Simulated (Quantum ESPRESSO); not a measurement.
**Monolayer T-PtSe2: surface electronic structure**

Aim: the bands that angle-resolved photoemission would see on monolayer T-PtSe2, and the vacuum level. Spin–orbit coupling is left out of the bands unless a step names it.

Main program and level: Quantum ESPRESSO 7.5; DFT, PBEsol, plane waves, ultrasoft GBRV pseudopotentials, scalar-relativistic.

The database entry behind the starting cell has ideal inner coordinates that were not refined, so it need not match the best structure at ambient conditions.

## 1. Set-up

Symmetry: P-3m1, No. 164, trigonal system. Conventional cell: a = 3.724 Å, b = 3.724 Å, c = 5.062 Å, α = 90.00°, β = 90.00°, γ = 120.00°. Pt has 6 Se at 2.49 Å nearest. Se has 3 Pt at 2.49 Å nearest. Farther neighbours and most contacts between anions are not listed.

As a file:

```cif
data_structure
_symmetry_space_group_name_H-M 'P 1'
_symmetry_Int_Tables_number 1
_cell_length_a 3.7240
_cell_length_b 3.7240
_cell_length_c 5.0620
_cell_angle_alpha 90.000
_cell_angle_beta 90.000
_cell_angle_gamma 120.000
_cell_volume 60.80
loop_
_atom_site_label
_atom_site_type_symbol
_atom_site_fract_x
_atom_site_fract_y
_atom_site_fract_z
_atom_site_occupancy
Pt1 Pt 0.00000 0.00000 0.00000 1
Se2 Se 0.66667 0.33333 0.75000 1
Se3 Se 0.33333 0.66667 0.25000 1
```

## 2. The crystal that the slab is cut from: self-consistent run

The crystal itself, as given and without relaxation, is the reference for what the surface changes.

File scf.in:

```
&control
  calculation = 'scf'
  prefix = 'pes'
  outdir = './tmp'
  pseudo_dir = './pp'
  tprnfor = .true.
  tstress = .true.
/
&system
  ibrav = 0
  nat = 3
  ntyp = 2
  ecutwfc = 40.0
  ecutrho = 200.0
  occupations = 'smearing'
  nbnd = 26
  smearing = 'fd'
  degauss = 0.00147
/
&electrons
  conv_thr = 1.8e-08
  mixing_beta = 0.5
  electron_maxstep = 120
/
ATOMIC_SPECIES
Pt 195.0840 pt_pbesol_v1.4.uspp.F.UPF
Se 78.9710 se_pbesol_v1.uspp.F.UPF
CELL_PARAMETERS angstrom
 3.724000000 0.000000000 0.000000000
 -1.862000000 3.225078604 0.000000000
 0.000000000 0.000000000 5.062000000
ATOMIC_POSITIONS crystal
Pt 0.000000000 0.000000000 0.000000000
Se 0.666666667 0.333333333 0.750000000
Se 0.333333333 0.666666667 0.250000000
K_POINTS automatic
12 12 6 0 0 0
```

Command:

```sh
OMP_NUM_THREADS=1 mpirun -n 4 pw.x -nk 4 -in scf.in > scf.out
```

The program printed:

```text
Program PWSCF v.7.5 starts

     This program is part of the open-source Quantum ESPRESSO suite
     for quantum simulation of materials; please cite
         "P. Giannozzi et al., J. Phys.:Condens. Matter 21 395502 (2009);
         "P. Giannozzi et al., J. Phys.:Condens. Matter 29 465901 (2017);
         "P. Giannozzi et al., J. Chem. Phys. 152 154105 (2020);
          URL
     in publications or presentations arising from this work. More details at

     Parallel version (MPI & OpenMP), running on       4 processor cores
     Number of MPI processes:                 4
     Threads/MPI process:                     1

     MPI processes distributed on     1 nodes
     41907 MiB available memory on the printing compute node when the environment starts

     Current dimensions of program PWSCF are:
     Max number of different atomic species (ntypx) = 10
     Max number of k-points (npk) =  40000
     Max angular momentum in pseudopotentials (lmaxx) =  4
     Message from routine setup:
     using ibrav=0 with symmetry is DISCOURAGED, use correct ibrav instead

     K-points division:     npool     =       4
     Subspace diagonalization in iterative solution of the eigenvalue problem:
     a serial algorithm will be used

     G-vector sticks info
     --------------------
     sticks:   dense  smooth     PW     G-vecs:    dense   smooth      PW
     Sum         673     547    163                19543    14013    2391

     Using Slab Decomposition

     bravais-lattice index     =            0
     lattice parameter (alat)  =       7.0373  a.u.
     unit-cell volume          =     410.2690 (a.u.)^3
     number of atoms/cell      =            3
     number of atomic types    =            2
     number of electrons       =        28.00
     number of Kohn-Sham states=           26
     kinetic-energy cutoff     =      40.0000  Ry
     charge density cutoff     =     200.0000  Ry
     scf convergence threshold =      1.8E-08
     mixing beta               =       0.5000
     number of iterations used =            8  plain     mixing
     Exchange-correlation= SLA  PW   PSX  PSC
                           (   1   4  10   8   0   0   0)

     celldm(1)=   7.037340  celldm(2)=   0.000000  celldm(3)=   0.000000
     celldm(4)=   0.000000  celldm(5)=   0.000000  celldm(6)=   0.000000

     crystal axes: (cart. coord. in units of alat)
               a(1) = (   1.000000   0.000000   0.000000 )
               a(2) = (  -0.500000   0.866025   0.000000 )
               a(3) = (   0.000000   0.000000   1.359291 )

     reciprocal axes: (cart. coord. in units 2 pi/alat)
               b(1) = (  1.000000  0.577350 -0.000000 )
               b(2) = (  0.000000  1.154701  0.000000 )
               b(3) = (  0.000000 -0.000000  0.735678 )

     PseudoPot. # 1 for Pt read from file:
     ./pp/pt_pbesol_v1.4.uspp.F.UPF
     Pseudo is Ultrasoft + core correction, Zval = 16.0
     Generated by new atomic code, or converted to UPF format
     Using radial grid of  985 points,  6 beta functions with:
                l(1) =   0
                l(2) =   0
                l(3) =   1
                l(4) =   1
                l(5) =   2
                l(6) =   2
     Q(r) pseudized with  8 coefficients,  rinner =    1.300   1.300   1.300
                                                       1.300   1.300

     PseudoPot. # 2 for Se read from file:
     ./pp/se_pbesol_v1.uspp.F.UPF
     Pseudo is Ultrasoft + core correction, Zval =  6.0
     Generated by new atomic code, or converted to UPF format
     Using radial grid of  877 points,  6 beta functions with:
                l(1) =   0
                l(2) =   0
                l(3) =   1
                l(4) =   1
                l(5) =   2
                l(6) =   2
     Q(r) pseudized with  8 coefficients,  rinner =    1.300   1.300   1.300
                                                       1.300   1.300

     atomic species   valence    mass     pseudopotential
     Pt               16.00   195.08400     Pt( 1.00)
     Se                6.00    78.97100     Se( 1.00)

     12 Sym. Ops., with inversion, found

   Cartesian axes

     site n.     atom                  positions (alat units)
         1        Pt     tau(   1) = (   0.0000000   0.0000000   0.0000000  )
         2        Se     tau(   2) = (   0.5000000   0.2886751   1.0194683  )
         3        Se     tau(   3) = (  -0.0000000   0.5773503   0.3398228  )

     number of k points=   100  Fermi-Dirac smearing, width (Ry)=  0.0015

     Number of k-points >= 100: set verbosity='high' to print them.

     Dense  grid:    19543 G-vectors     FFT dimensions: (  32,  32,  45)

     Smooth grid:    14013 G-vectors     FFT dimensions: (  30,  30,  40)

     Estimated max dynamical RAM per process >      48.74 MB

     Estimated total dynamical RAM >     180.63 MB

     Initial potential from superposition of free atoms

     starting charge      27.4999, renormalised to      28.0000

     negative rho (up, down):  1.806E-01 0.000E+00
     Starting wfcs are   20 randomized atomic wfcs +    6 random wfcs

     total cpu time spent up to now is        0.9 secs

     per-process dynamical memory:    38.0 Mb

     Self-consistent Calculation

     iteration #  1     ecut=    40.00 Ry     beta= 0.50
     Davidson diagonalization with overlap
     ethr =  1.00E-02,  avg # of iterations =  5.7

     negative rho (up, down):  1.677E-01 0.000E+00

     total cpu time spent up to now is        2.9 secs

     total energy              =    -296.23068982 Ry
     estimated scf accuracy    <       2.11217373 Ry

     iteration #  2     ecut=    40.00 Ry     beta= 0.50
     Davidson diagonalization with overlap
     ethr =  7.54E-03,  avg # of iterations =  2.0

     negative rho (up, down):  1.719E-01 0.000E+00

     total cpu time spent up to now is        4.3 secs

     total energy              =    -296.87328098 Ry
     estimated scf accuracy    <       2.86198023 Ry

     iteration #  3     ecut=    40.00 Ry     beta= 0.50
     Davidson diagonalization with overlap
     ethr =  7.54E-03,  avg # of iterations =  1.0

     negative rho (up, down):  1.711E-01 0.000E+00

     total cpu time spent up to now is        5.5 secs

     total energy              =    -297.24364982 Ry
     estimated scf accuracy    <       0.02872961 Ry

     iteration #  4     ecut=    40.00 Ry     beta= 0.50
     Davidson diagonalization with overlap
     ethr =  1.03E-04,  avg # of iterations =  2.5

     negative rho (up, down):  1.705E-01 0.000E+00

     total cpu time spent up to now is        7.0 secs

     total energy              =    -297.24914756 Ry
     estimated scf accuracy    <       0.00230516 Ry

     iteration #  5     ecut=    40.00 Ry     beta= 0.50
     Davidson diagonalization with overlap
     ethr =  8.23E-06,  avg # of iterations =  4.3

     negative rho (up, down):  1.706E-01 0.000E+00

     total cpu time spent up to now is        8.6 secs

     total energy              =    -297.24925142 Ry
     estimated scf accuracy    <       0.00014044 Ry

     iteration #  6     ecut=    40.00 Ry     beta= 0.50
     Davidson diagonalization with overlap
     ethr =  5.02E-07,  avg # of iterations =  4.7

     negative rho (up, down):  1.706E-01 0.000E+00

     total cpu time spent up to now is       10.5 secs

     total energy              =    -297.24933023 Ry
     estimated scf accuracy    <       0.00003352 Ry

     iteration #  7     ecut=    40.00 Ry     beta= 0.50
     Davidson diagonalization with overlap
     ethr =  1.20E-07,  avg # of iterations =  1.7

     negative rho (up, down):  1.706E-01 0.000E+00

     total cpu time spent up to now is       11.8 secs

     total energy              =    -297.24933797 Ry
     estimated scf accuracy    <       0.00000328 Ry

     iteration #  8     ecut=    40.00 Ry     beta= 0.50
     Davidson diagonalization with overlap
     ethr =  1.17E-08,  avg # of iterations =  3.5

     negative rho (up, down):  1.706E-01 0.000E+00

     total cpu time spent up to now is       13.3 secs

     total energy              =    -297.24933924 Ry
     estimated scf accuracy    <       0.00000010 Ry

     iteration #  9     ecut=    40.00 Ry     beta= 0.50
     Davidson diagonalization with overlap
     ethr =  3.51E-10,  avg # of iterations =  4.7

     negative rho (up, down):  1.706E-01 0.000E+00

     total cpu time spent up to now is       15.3 secs

     total energy              =    -297.24933934 Ry
     estimated scf accuracy    <       0.00000003 Ry

     iteration # 10     ecut=    40.00 Ry     beta= 0.50
     Davidson diagonalization with overlap
     ethr =  1.09E-10,  avg # of iterations =  1.3

     negative rho (up, down):  1.706E-01 0.000E+00

     total cpu time spent up to now is       16.6 secs

     End of self-consistent calculation

     Number of k-points >= 100: set verbosity='high' to print the bands.

     the Fermi energy is    11.1276 ev

!    total energy              =    -297.24933935 Ry
     estimated scf accuracy    <          1.1E-09 Ry
     smearing contrib. (-TS)   =      -0.00009240 Ry
     internal energy E=F+TS    =    -297.24924694 Ry

     The total energy is F=E-TS. E is the sum of the following terms:
     one-electron contribution =     -90.37155993 Ry
     hartree contribution      =      60.49950132 Ry
     xc contribution           =    -115.51327331 Ry
     ewald contribution        =    -151.86391503 Ry

     convergence has been achieved in  10 iterations

     negative rho (up, down):  1.706E-01 0.000E+00

     Forces acting on atoms (cartesian axes, Ry/au):

     atom    1 type  1   force =     0.00000000    0.00000000    0.00000000
     atom    2 type  2   force =    -0.00000000   -0.00000000   -0.01161297
     atom    3 type  2   force =     0.00000000   -0.00000000    0.01161297

     Total force =     0.016423     Total SCF correction =     0.000039

     Computing stress (Cartesian axis) and pressure

     negative rho (up, down):  1.706E-01 0.000E+00
          total   stress  (Ry/bohr**3)                   (kbar)     P=       16.85
   0.00014807  -0.00000000  -0.00000000           21.78       -0.00       -0.00
  -0.00000000   0.00014807  -0.00000000           -0.00       21.78       -0.00
   0.00000000   0.00000000   0.00004759            0.00        0.00        7.00

     XML data file, charge density, pseudopotentials, collected wavefunctions

     Called by init_run:

     Called by electrons:

     Called by c_bands:

     Called by *egterg:

     Called by h_psi:
                                        0.00s GPU  (    1096 calls)

     General routines

     Parallel routines

=------------------------------------------------------------------------------=
   JOB DONE.
=------------------------------------------------------------------------------=
```

The job ended after 18 s (4 MPI ranks of Arm Neoverse V2, shared host; 71 s of CPU time).

This step gave:

- free energy: -4044.2833 eV
- Fermi energy: 11.13 eV
- pressure: 1.685 GPa

The run ends at a pressure of 1.69 GPa, with forces up to 0.30 eV/Å.

(Continued in part 2 of 6.)

[Logs are printed without paths, hosts, clocks, repeated set-up lines and the standing remarks that a program may print on its own settings, such as how far it seeks lower states.]

[Hosts, paths, dates, database ids (printed as entryN), source tags and the programs' standing remarks are cut or masked in the printed files.]

[Maps of the electrostatic potential energy from the unnamed code leave out the sawtooth potential of an applied field or a dipole correction, so their vacuum need not be flat; work functions include it.]
